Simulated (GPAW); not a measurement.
**Quasiparticle gap of AlP (P6_3mc) in GPAW**

Wanted: ground state, empty states, screening and self-energy for AlP (P6_3mc).

Calculated with GPAW 26.7.0; LDA and many-body steps on it, plane waves.

### 1. Set-up

The structure is hexagonal, space group P6_3mc (No. 186). Conventional cell: a = 3.863 Å, b = 3.863 Å, c = 6.341 Å, α = 90.00°, β = 90.00°, γ = 120.00°. Al has 4 P at 2.37 to 2.38 Å nearest. P has 4 Al at 2.37 to 2.38 Å nearest. Farther neighbours are not listed.

As a file:

```
Al P
1.0
     3.86348    0.00000    0.00000
    -1.93174    3.34587    0.00000
     0.00000    0.00000    6.34144
Al P
2 2
Direct
  0.33333 0.66667 0.00007
  0.66667 0.33333 0.50007
  0.33333 0.66667 0.37493
  0.66667 0.33333 0.87493
```

The cell and positions are those that the Materials Project relaxed with its own functionals (PBE, PBE+U or r2SCAN), kept fixed. This is not the form that AlP usually takes at ambient conditions.

### 2. Ground state

This step: GPAW 26.7.0; DFT, LDA, plane waves, PAW.

The ground-state density comes first.

Input file run.py:

```python
import json
import numpy as np
from gpaw.mpi import world
from ase import Atoms
from gpaw import GPAW, PW, FermiDirac

atoms = Atoms(['Al', 'Al', 'P', 'P'],
    cell=[[3.8634827889, 0.0000000000, 0.0000000000],
      [-1.9317413945, 3.3458742423, 0.0000000000],
      [0.0000000000, 0.0000000000, 6.3414431500]],
    scaled_positions=[[0.3333333333, 0.6666666667, 0.0000690000],
      [0.6666666667, 0.3333333333, 0.5000690000],
      [0.3333333333, 0.6666666667, 0.3749310000],
      [0.6666666667, 0.3333333333, 0.8749310000]],
    pbc=(True, True, True))
calc = GPAW(mode=PW(450),
    xc='LDA',
    kpts={'size': (6, 6, 4), 'gamma': True},
    occupations=FermiDirac(0.001),
    nbands=-8,
    convergence={'density': 1e-6, 'bands': -3},
    maxiter=100,
    txt='gs.txt')
atoms.calc = calc
res = {'energy': atoms.get_potential_energy()}
kpts = calc.get_ibz_k_points()
res['kpts'] = kpts
res['eigenvalues'] = [calc.get_eigenvalues(kpt=k) for k in range(len(kpts))]
res['n_electrons'] = calc.get_number_of_electrons()
calc.write('gs.gpw')

if world.rank == 0:
    with open('result.json', 'w') as f:
        json.dump(res, f, default=lambda x: x.tolist())
```

Run with:

```
mpirun -n 4 gpaw python run.py
```

Numbers of over 12 decimals in the logs are rounded to 6 here.

The log of the run:

```text
__  _  _
 | _ |_)|_||  |
 |__||  | ||/\| - 26.7.0

Input parameters:
  mode=PW(ecut=450.000000),
  convergence={'density': 1e-06, 'bands': -3},
  kpts=MonkhorstPack(size=(6, 6, 4), gamma=True),
  maxiter=100,
  nbands=-8,
  occupations=Occupations(name='fermi-dirac', width=0.001, fixmagmom=False),
  xc=XC(name='LDA')
  [... matrices ...]
Diagonalizing LCAO Hamiltonian
Converting LCAO to pw mode

            P

            Al
        P

        Al

Atoms  # Å, Bohr magnetons
|   | symbol |         x |        y |        z |    initial magnetic moments |
| 0 |     Al | -0.000000 | 2.230583 | 0.000438 | ( 0.0000,  0.0000,  0.0000) |
| 1 |     Al |  1.931741 | 1.115291 | 3.171159 | ( 0.0000,  0.0000,  0.0000) |
| 2 |      P | -0.000000 | 2.230583 | 2.377604 | ( 0.0000,  0.0000,  0.0000) |
| 3 |      P |  1.931741 | 1.115291 | 5.548325 | ( 0.0000,  0.0000,  0.0000) |

Unit cell  # Å
| periodic |         x |        y |        z |  lengths |     angles |
|      yes |  3.863483 | 0.000000 | 0.000000 | 3.863483 |  90.000000 |
|      yes | -1.931741 | 3.345874 | 0.000000 | 3.863483 |  90.000000 |
|      yes |  0.000000 | 0.000000 | 6.341443 | 6.341443 | 120.000000 |

Number of symmetries: 6
Symmetry operations  # r_c * U_cc + t_c -> r_c
|   | kind |            matrix            |
| 0 |  σ   |  1, 1, 0,  0,-1, 0,  0, 0, 1 |
| 1 |  E   |  1, 0, 0,  0, 1, 0,  0, 0, 1 |
| 2 |  C3  |  0, 1, 0, -1,-1, 0,  0, 0, 1 |
| 3 |  σ   |  0,-1, 0, -1, 0, 0,  0, 0, 1 |
| 4 |  σ   | -1, 0, 0,  1, 1, 0,  0, 0, 1 |
| 5 |  C3  | -1,-1, 0,  1, 0, 0,  0, 0, 1 |

BZ-sampling:
  Number of BZ points: 144
  Number of IBZ points: 24

  Monkhorst-Pack size: [6, 6, 4]
  Monkhorst-Pack shift: [0.083333, 0.083333, 0.125]

K-points  # in reciprocal-cell coordinates
|     |                                coordinates |     weight |
|   0 | (  0.00000000,   0.00000000,   0.00000000) | 0.00694444 |
|   1 | (  0.00000000,   0.00000000,   0.25000000) | 0.01388889 |
|   2 | (  0.00000000,   0.00000000,   0.50000000) | 0.00694444 |
|   3 | (  0.16666667,   0.00000000,  -0.25000000) | 0.04166667 |
|   4 | (  0.16666667,   0.00000000,   0.00000000) | 0.04166667 |
|   5 | (  0.16666667,   0.00000000,   0.25000000) | 0.04166667 |
|   6 | (  0.16666667,   0.00000000,   0.50000000) | 0.04166667 |
|   7 | (  0.33333333,  -0.16666667,   0.00000000) | 0.04166667 |
|   8 | (  0.33333333,  -0.16666667,   0.25000000) | 0.08333333 |
|   9 | (  0.33333333,  -0.16666667,   0.50000000) | 0.04166667 |
| ... |                                            |            |
|  23 | (  0.50000000,   0.50000000,   0.50000000) | 0.02083333 |

Plane wave coefficients: 1798
Cutoff: 450.000000 eV

Spin-components: 1 (collinear spins)
Bands:           16
Projectors:      20
Spin-degeneracy: 2
Datatype:        complex128

  Storage: CPU
  Wave functions: 10_819_584 bytes (2_704_896 per core)
  Projectors: 15_553_152 bytes (3_888_288 per core)
  [... matrices ...]
Parallelization:
  kpt:    4
  domain: 1
  band:   1

Density:
  Valence electrons: 16.0
  Components: 1
  Grid points: [20 20 32]
  Charge: 0.0  # |e|

Potential:
  Grid points: [20 20 32]

species:
  Al:
    name:    Aluminium
    Z:       13.0
    valence: 3
    core:    10
    charge:  0.0  # [|e|]
    compensation charges:
      type: gauss
      rc: 0.34  # [Å]
      lmax: 2
    cutoffs:
      filter: 1.91  # [Å]
      core: 2.36  # [Å]
    projectors
    | kind |    occ | energy [eV] | rcut [Å] |
    |   3s |  2.000 |      -7.830 |    1.085 |
    |   3p |  1.000 |      -2.783 |    1.085 |
    |    s |        |      19.382 |    1.085 |
    |    p |        |      24.428 |    1.085 |
    |    d |        |       0.000 |    1.085 |

    Using partial waves for Al as LCAO basis

  P:
    name:    Phosphorus
    Z:       15.0
    valence: 5
    core:    10
    charge:  0.0  # [|e|]
    compensation charges:
      type: gauss
      rc: 0.30  # [Å]
      lmax: 2
    cutoffs:
      filter: 1.69  # [Å]
      core: 1.81  # [Å]
    projectors
    | kind |    occ | energy [eV] | rcut [Å] |
    |   3s |  2.000 |     -14.015 |    0.953 |
    |   3p |  3.000 |      -5.596 |    0.953 |
    |    s |        |      13.197 |    0.953 |
    |    p |        |      21.615 |    0.953 |
    |    d |        |       0.000 |    0.953 |

    Using partial waves for P as LCAO basis

Reference energy: -31702.054230  # eV

eigensolver:
  PPCG
  Converge bands: -3
  niter=2

density mixing:
  MSR1-Mixer
  Pratt-step length: 0.05
  Maximum mixing coefficient: 0.75
  Old densities: 10
  SVD Regularization: 0.005
  Good broyden scale: 1.0
  Trust region scale: 1.0
  Backstep threshold: 4.0
  History deletion threshold: 6.0
  Fourier metric: weight=20.0, sigma=0.015

occupation numbers:
  Fermi-Dirac:
    width: 0.0010  # eV

poisson solver:
  ecut: 3600.000000  # eV

xc functional:
  name: None

Initialization done in: 0.700 s

convergence criteria:
- Maximum integral of absolute [dens]ity change: 1e-06 electrons / valence electron
- Maximum [total energy] change in last 3 cyles: 0.0005 eV / valence electron
- Maximum integral of absolute [eigenst]ate change: 4e-08 eV^2 / valence electron
maximum number of iterations: 100

SCF iterations
|iter     |     time |      energy | eigst |  dens |
|iter:   1|  |  -23.371796 | +0.79 |       |
|iter:   2|  |  -23.265583 | -0.73 | -0.77 |
|iter:   3|  |  -22.752975 | -1.22 | -0.81 |
|iter:   4|  |  -22.748098 | -2.56 | -1.51 |
|iter:   5|  |  -22.748104c| -3.71 | -2.09 |
|iter:   6|  |  -22.748143c| -4.76 | -2.72 |
|iter:   7|  |  -22.748144c| -5.84 | -3.67 |
|iter:   8|  |  -22.748144c| -6.68 | -4.23 |
|iter:   9|  |  -22.748144c| -7.53c| -5.29 |
|iter:  10|  |  -22.748144c| -8.15c| -5.92 |
|iter:  11|  |  -22.748144c| -8.69c| -6.92c|

Converged in 11 steps
SCF loop duration: 1.970 s (0.179 s/step)
Energy contributions relative to reference atoms: (reference = -31702.054230)
  [... matrices ...]
Energy contributions:
  Kinetic:          27.904937
  Coulomb:         -24.678950
  Zero:             -0.035123
  External:          0.000000
  Xc:              -25.939009
  Entropy:          -0.000000
  Spinorbit:         0.000000
  ----------------------------
  Free energy:     -22.748144
  Extrapolated:    -22.748144

dipole moment: (0.000000, 0.000001, -7.525731)  # |e|*Ang

Fermi level: 5.266
Eigenvalues  # (at kpt = [0.000, 0.000, 0.000])
| band index |      eig [eV] | occ [0-2] |
|          0 |        -7.470 |     2.000 |
|          1 |        -5.789 |     2.000 |
|          2 |        -1.549 |     2.000 |
|          3 |         3.184 |     2.000 |
|          4 |         3.184 |     2.000 |
|          5 |         4.002 |     2.000 |
|          6 |         4.117 |     2.000 |
|          7 |         4.117 |     2.000 |
|          8 |         6.378 |     0.000 |
|          9 |         7.187 |     0.000 |
|         10 |         8.263 |     0.000 |
|         11 |         8.263 |     0.000 |
|         12 |         8.745 |     0.000 |
|         13 |         9.829 |     0.000 |
|         14 |         9.829 |     0.000 |
|         15 |        11.242 |     0.000 |

Gap: 1.801 eV
Transition (v -> c):
  (s=0, k=0, n=7, [0.00, 0.00, 0.00]) -> (s=0, k=21, n=8, [0.50, 0.50, 0.00])
Direct/indirect transitions are different
Direct gap: 2.262 eV
Transition at: (s=0, k=0, n=7, [0.00, 0.00, 0.00])
# Writing to gs.gpw (mode='')
  [... matrices ...]
```

Run time: 4.4 s. Hardware: 4 MPI ranks of Arm Neoverse V2, shared host; peak memory 0.64 GiB; 17 s of CPU time.

This step gave:

| Quantity | Value |
| --- | --- |
| total energy | -22.75 eV |
| gap | 1.801 eV |
| k of the valence top | 0, 0, 0 |
| k of the conduction bottom | 0.5, 0.5, 0 |
| least direct gap | 2.262 eV |

The gap is indirect, with the least direct gap 0.46 eV higher.

### 3. Bands along the symmetry lines

The cheap functional maps the bands first; the places of the edges decide which points the dearer methods must see.

Input file run.py:

```python
import json
import numpy as np
from gpaw.mpi import world
from gpaw import GPAW

path = [[0.000000, 0.000000, 0.000000],
    [0.062500, 0.000000, 0.000000],
    [0.125000, 0.000000, 0.000000],
    [0.187500, 0.000000, 0.000000],
    [0.250000, 0.000000, 0.000000],
    [0.312500, 0.000000, 0.000000],
    [0.375000, 0.000000, 0.000000],
    [0.437500, 0.000000, 0.000000],
    [0.500000, 0.000000, 0.000000],
    [0.479167, 0.041667, 0.000000],
    [0.458333, 0.083333, 0.000000],
    [0.437500, 0.125000, 0.000000],
    [0.416667, 0.166667, 0.000000],
    [0.395833, 0.208333, 0.000000],
    [0.375000, 0.250000, 0.000000],
    [0.354167, 0.291667, 0.000000],
    [0.333333, 0.333333, 0.000000],
    [0.291667, 0.291667, 0.000000],
    [0.250000, 0.250000, 0.000000],
    [0.208333, 0.208333, 0.000000],
    [0.166667, 0.166667, 0.000000],
    [0.125000, 0.125000, 0.000000],
    [0.083333, 0.083333, 0.000000],
    [0.041667, 0.041667, 0.000000],
    [0.000000, 0.000000, 0.000000],
    [0.000000, 0.000000, 0.062500],
    [0.000000, 0.000000, 0.125000],
    [0.000000, 0.000000, 0.187500],
    [0.000000, 0.000000, 0.250000],
    [0.000000, 0.000000, 0.312500],
    [0.000000, 0.000000, 0.375000],
    [0.000000, 0.000000, 0.437500],
    [0.000000, 0.000000, 0.500000],
    [0.062500, 0.000000, 0.500000],
    [0.125000, 0.000000, 0.500000],
    [0.187500, 0.000000, 0.500000],
    [0.250000, 0.000000, 0.500000],
    [0.312500, 0.000000, 0.500000],
    [0.375000, 0.000000, 0.500000],
    [0.437500, 0.000000, 0.500000],
    [0.500000, 0.000000, 0.500000],
    [0.479167, 0.041667, 0.500000],
    [0.458333, 0.083333, 0.500000],
    [0.437500, 0.125000, 0.500000],
    [0.416667, 0.166667, 0.500000],
    [0.395833, 0.208333, 0.500000],
    [0.375000, 0.250000, 0.500000],
    [0.354167, 0.291667, 0.500000],
    [0.333333, 0.333333, 0.500000],
    [0.291667, 0.291667, 0.500000],
    [0.250000, 0.250000, 0.500000],
    [0.208333, 0.208333, 0.500000],
    [0.166667, 0.166667, 0.500000],
    [0.125000, 0.125000, 0.500000],
    [0.083333, 0.083333, 0.500000],
    [0.041667, 0.041667, 0.500000],
    [0.000000, 0.000000, 0.500000],
    [0.500000, 0.000000, 0.500000],
    [0.500000, 0.000000, 0.437500],
    [0.500000, 0.000000, 0.375000],
    [0.500000, 0.000000, 0.312500],
    [0.500000, 0.000000, 0.250000],
    [0.500000, 0.000000, 0.187500],
    [0.500000, 0.000000, 0.125000],
    [0.500000, 0.000000, 0.062500],
    [0.500000, -0.000000, 0.000000],
    [0.333333, 0.333333, 0.500000],
    [0.333333, 0.333333, 0.437500],
    [0.333333, 0.333333, 0.375000],
    [0.333333, 0.333333, 0.312500],
    [0.333333, 0.333333, 0.250000],
    [0.333333, 0.333333, 0.187500],
    [0.333333, 0.333333, 0.125000],
    [0.333333, 0.333333, 0.062500],
    [0.333333, 0.333333, 0.000000]]
calc = GPAW('gs.gpw').fixed_density(kpts=path,
    symmetry='off',
    nbands=18,
    convergence={'bands': 14},
    txt='bands.txt')
res = {}
kpts = calc.get_ibz_k_points()
res['kpts'] = kpts
res['eigenvalues'] = [calc.get_eigenvalues(kpt=k) for k in range(len(kpts))]
res['n_electrons'] = calc.get_number_of_electrons()

if world.rank == 0:
    with open('result.json', 'w') as f:
        json.dump(res, f, default=lambda x: x.tolist())
```

Run with:

```
mpirun -n 4 gpaw python run.py
```

The log of the run:

```text
Diagonalizing LCAO Hamiltonian
Converting LCAO to pw mode
convergence criteria:
- Maximum integral of absolute [eigenst]ate change: 4e-08 eV^2 / valence electron
maximum number of iterations: 100

SCF iterations
|iter     |     time |      energy | eigst |  dens |
|iter:   1|  |             | +0.87 |       |
|iter:   2|  |             | -0.51 |       |
|iter:   3|  |             | -1.59 |       |
[...]
|iter:   8|  |             | -6.44 |       |
|iter:   9|  |             | -7.36 |       |
|iter:  10|  |             | -8.10c|       |
SCF steps: 10
  __  _  _
 | _ |_)|_||  |
 |__||  | ||/\| - 26.7.0

Input parameters:
  mode=PW(ecut=450.000000),
  convergence={'bands': 14},
  gpts=array([20, 20, 32]),
  kpts=KPoints(kpts=array([[ 0.      ,  0.      ,  0.      ],
         [ 0.0625  ,  0.      ,  0.      ],
         [ 0.125   ,  0.      ,  0.      ],
         [ 0.1875  ,  0.      ,  0.      ],
[...]
[ 0.479167,  0.041667,  0.      ],
         [ 0.458333,  0.083333,  0.      ],
[...]
[ 0.416667,  0.166667,  0.      ],
[...]
[ 0.5     ,  0.      ,  0.0625  ],
         [ 0.5     , -0.      ,  0.      ],
[...]
[ 0.333333,  0.333333,  0.125   ],
         [ 0.333333,  0.333333,  0.0625  ],
         [ 0.333333,  0.333333,  0.      ]])),
  maxiter=100,
  nbands=18,
  occupations=Occupations(name='fermi-dirac', width=0.001, fixmagmom=False),
  parallel={},
  symmetry=Symmetry(point_group=False, time_reversal=False),
  xc=XC(name='LDA')
  [... matrices ...]
timing:  # [seconds]
  Total: 0.036  # ━━━━━━━━━━━━━━━━━━━━━━━━━━━━━━━━━━━━━━━━━━━━━━━━━━━━━━━━━━━
```

Wall time 7.7 s (4 MPI ranks); peak memory 0.71 GiB.

Numbers from this step:

```yaml
gap: 1.801 eV
k_of_the_valence_top: 0, 0, 0
k_of_the_conduction_bottom: 0.5, 0, 0
least_direct_gap: 2.262 eV
```

The gap is 1.801 eV, as in the run before at this level.

The electronic bands at the labelled points (eV, zero at the top of the highest filled band; v1 is the highest filled band, c1 the lowest empty one):

```csv
point,v4,v3,v2,v1,c1,c2,c3,c4
Γ,-0.93,-0.12,0.00,0.00,2.26,3.07,4.15,4.15
halfway,-2.50,-1.69,-0.74,-0.45,2.52,3.98,4.36,4.91
M,-3.55,-2.20,-2.07,-0.86,1.80,3.26,3.87,4.64
halfway,-3.55,-2.96,-2.16,-1.75,2.65,3.43,5.03,5.29
K,-4.15,-2.63,-2.63,-2.46,2.09,6.02,6.02,6.05
halfway,-3.04,-2.15,-1.00,-0.89,3.61,3.91,4.48,4.59
Γ,-0.93,-0.12,0.00,0.00,2.26,3.07,4.15,4.15
halfway,-0.82,-0.82,-0.16,-0.16,2.48,3.75,4.26,4.26
A,-0.51,-0.51,-0.51,-0.51,3.08,3.08,4.67,4.67
halfway,-1.97,-1.97,-1.17,-1.17,2.91,2.91,4.68,4.68
L,-1.67,-1.67,-1.64,-1.64,2.17,2.17,3.17,3.17
halfway,-2.76,-2.76,-1.36,-1.36,2.75,2.75,4.18,4.18
H,-3.49,-3.49,-1.24,-1.24,2.98,2.98,4.59,4.59
halfway,-1.98,-1.98,-1.68,-1.68,3.54,3.54,4.82,4.82
A,-0.51,-0.51,-0.51,-0.51,3.08,3.08,4.67,4.67
jump to L,-1.67,-1.67,-1.64,-1.64,2.17,2.17,3.17,3.17
halfway,-2.85,-2.05,-1.55,-1.13,2.02,2.18,3.97,4.58
M,-3.55,-2.20,-2.07,-0.86,1.80,3.26,3.87,4.64
jump to H,-3.49,-3.49,-1.24,-1.24,2.98,2.98,4.59,4.59
halfway,-3.98,-2.83,-1.94,-1.94,2.85,4.12,4.12,5.94
K,-4.15,-2.63,-2.63,-2.46,2.09,6.02,6.02,6.05
```

### 4. Empty states on the mesh, 3×3×2 mesh, 386 bands

The sums over transitions need many empty states on a uniform mesh; this step solves for them.

Input file run.py:

```python
import json
import numpy as np
from gpaw.mpi import world
from gpaw import GPAW

calc = GPAW('gs.gpw').fixed_density(kpts={'size': (3, 3, 2), 'gamma': True},
    parallel={'domain': 1, 'band': 1},
    txt='nscf.txt')
calc.diagonalize_full_hamiltonian(nbands=386)
calc.write('full.gpw', mode='all')
res = {}
kpts = calc.get_ibz_k_points()
res['kpts'] = kpts
res['eigenvalues'] = [calc.get_eigenvalues(kpt=k) for k in range(len(kpts))]
res['n_electrons'] = calc.get_number_of_electrons()

if world.rank == 0:
    with open('result.json', 'w') as f:
        json.dump(res, f, default=lambda x: x.tolist())
```

Run with:

```
mpirun -n 4 gpaw python run.py
```

The log of the run:

```text
Diagonalizing LCAO Hamiltonian
Converting LCAO to pw mode
convergence criteria:
- Maximum integral of absolute [eigenst]ate change: 4e-08 eV^2 / valence electron
maximum number of iterations: 100

SCF iterations
|iter     |     time |      energy | eigst |  dens |
|iter:   1|  |             | +0.77 |       |
|iter:   2|  |             | -0.57 |       |
|iter:   3|  |             | -1.55 |       |
[...]
|iter:   9|  |             | -6.56 |       |
|iter:  10|  |             | -7.14 |       |
|iter:  11|  |             | -7.82c|       |
SCF steps: 11
  __  _  _
 | _ |_)|_||  |
 |__||  | ||/\| - 26.7.0

Input parameters:
  mode=PW(ecut=450.000000),
  convergence={'density': 1e-06, 'bands': -3},
  gpts=array([20, 20, 32]),
  kpts=MonkhorstPack(size=(3, 3, 2), gamma=True),
  maxiter=100,
  nbands=16,
  occupations=Occupations(name='fermi-dirac', width=0.001, fixmagmom=False),
  parallel={'domain': 1, 'band': 1},
  xc=XC(name='LDA')
Matrix size: 1761x1761
# Writing to full.gpw (mode='all')
  [... matrices ...]

timing:  # [seconds]
  Total: 10.131  # ━━━━━━━━━━━━━━━━━━━━━━━━━━━━━━━━━━━━━━━━━━━━━━━━━━━━━━━━━━
```

The job ended after 13 s (4 MPI ranks; peak memory 1.5 GiB; 51 s of CPU time).

Numbers from this step:

- gap: 2.091 eV
- k of the valence top: 0, 0, 0
- k of the conduction bottom: 0.3333, 0.3333, 0
- least direct gap: 2.262 eV
- k points computed: 6
- lowest point of the top converged band, above the valence top: 149.7706 eV

On this mesh the gap is 2.091 eV. The earlier step found 1.801 eV, so this mesh misses an edge.

(Continued in part 2 of 2.)

[Paths, hosts, dates, memory and timing lines, banners, echoed tables and standing remarks are left out of the program output.]

[Logs are printed without paths, hosts, clocks, repeated set-up lines and the standing remarks that a program may print on its own settings, such as how far it seeks lower states.]

[Runs of the session that timed out or met a known fault of the program may be left out.]

[Hosts, paths, dates, database ids (printed as entryN), source tags and the programs' standing remarks are cut or masked in the printed files.]
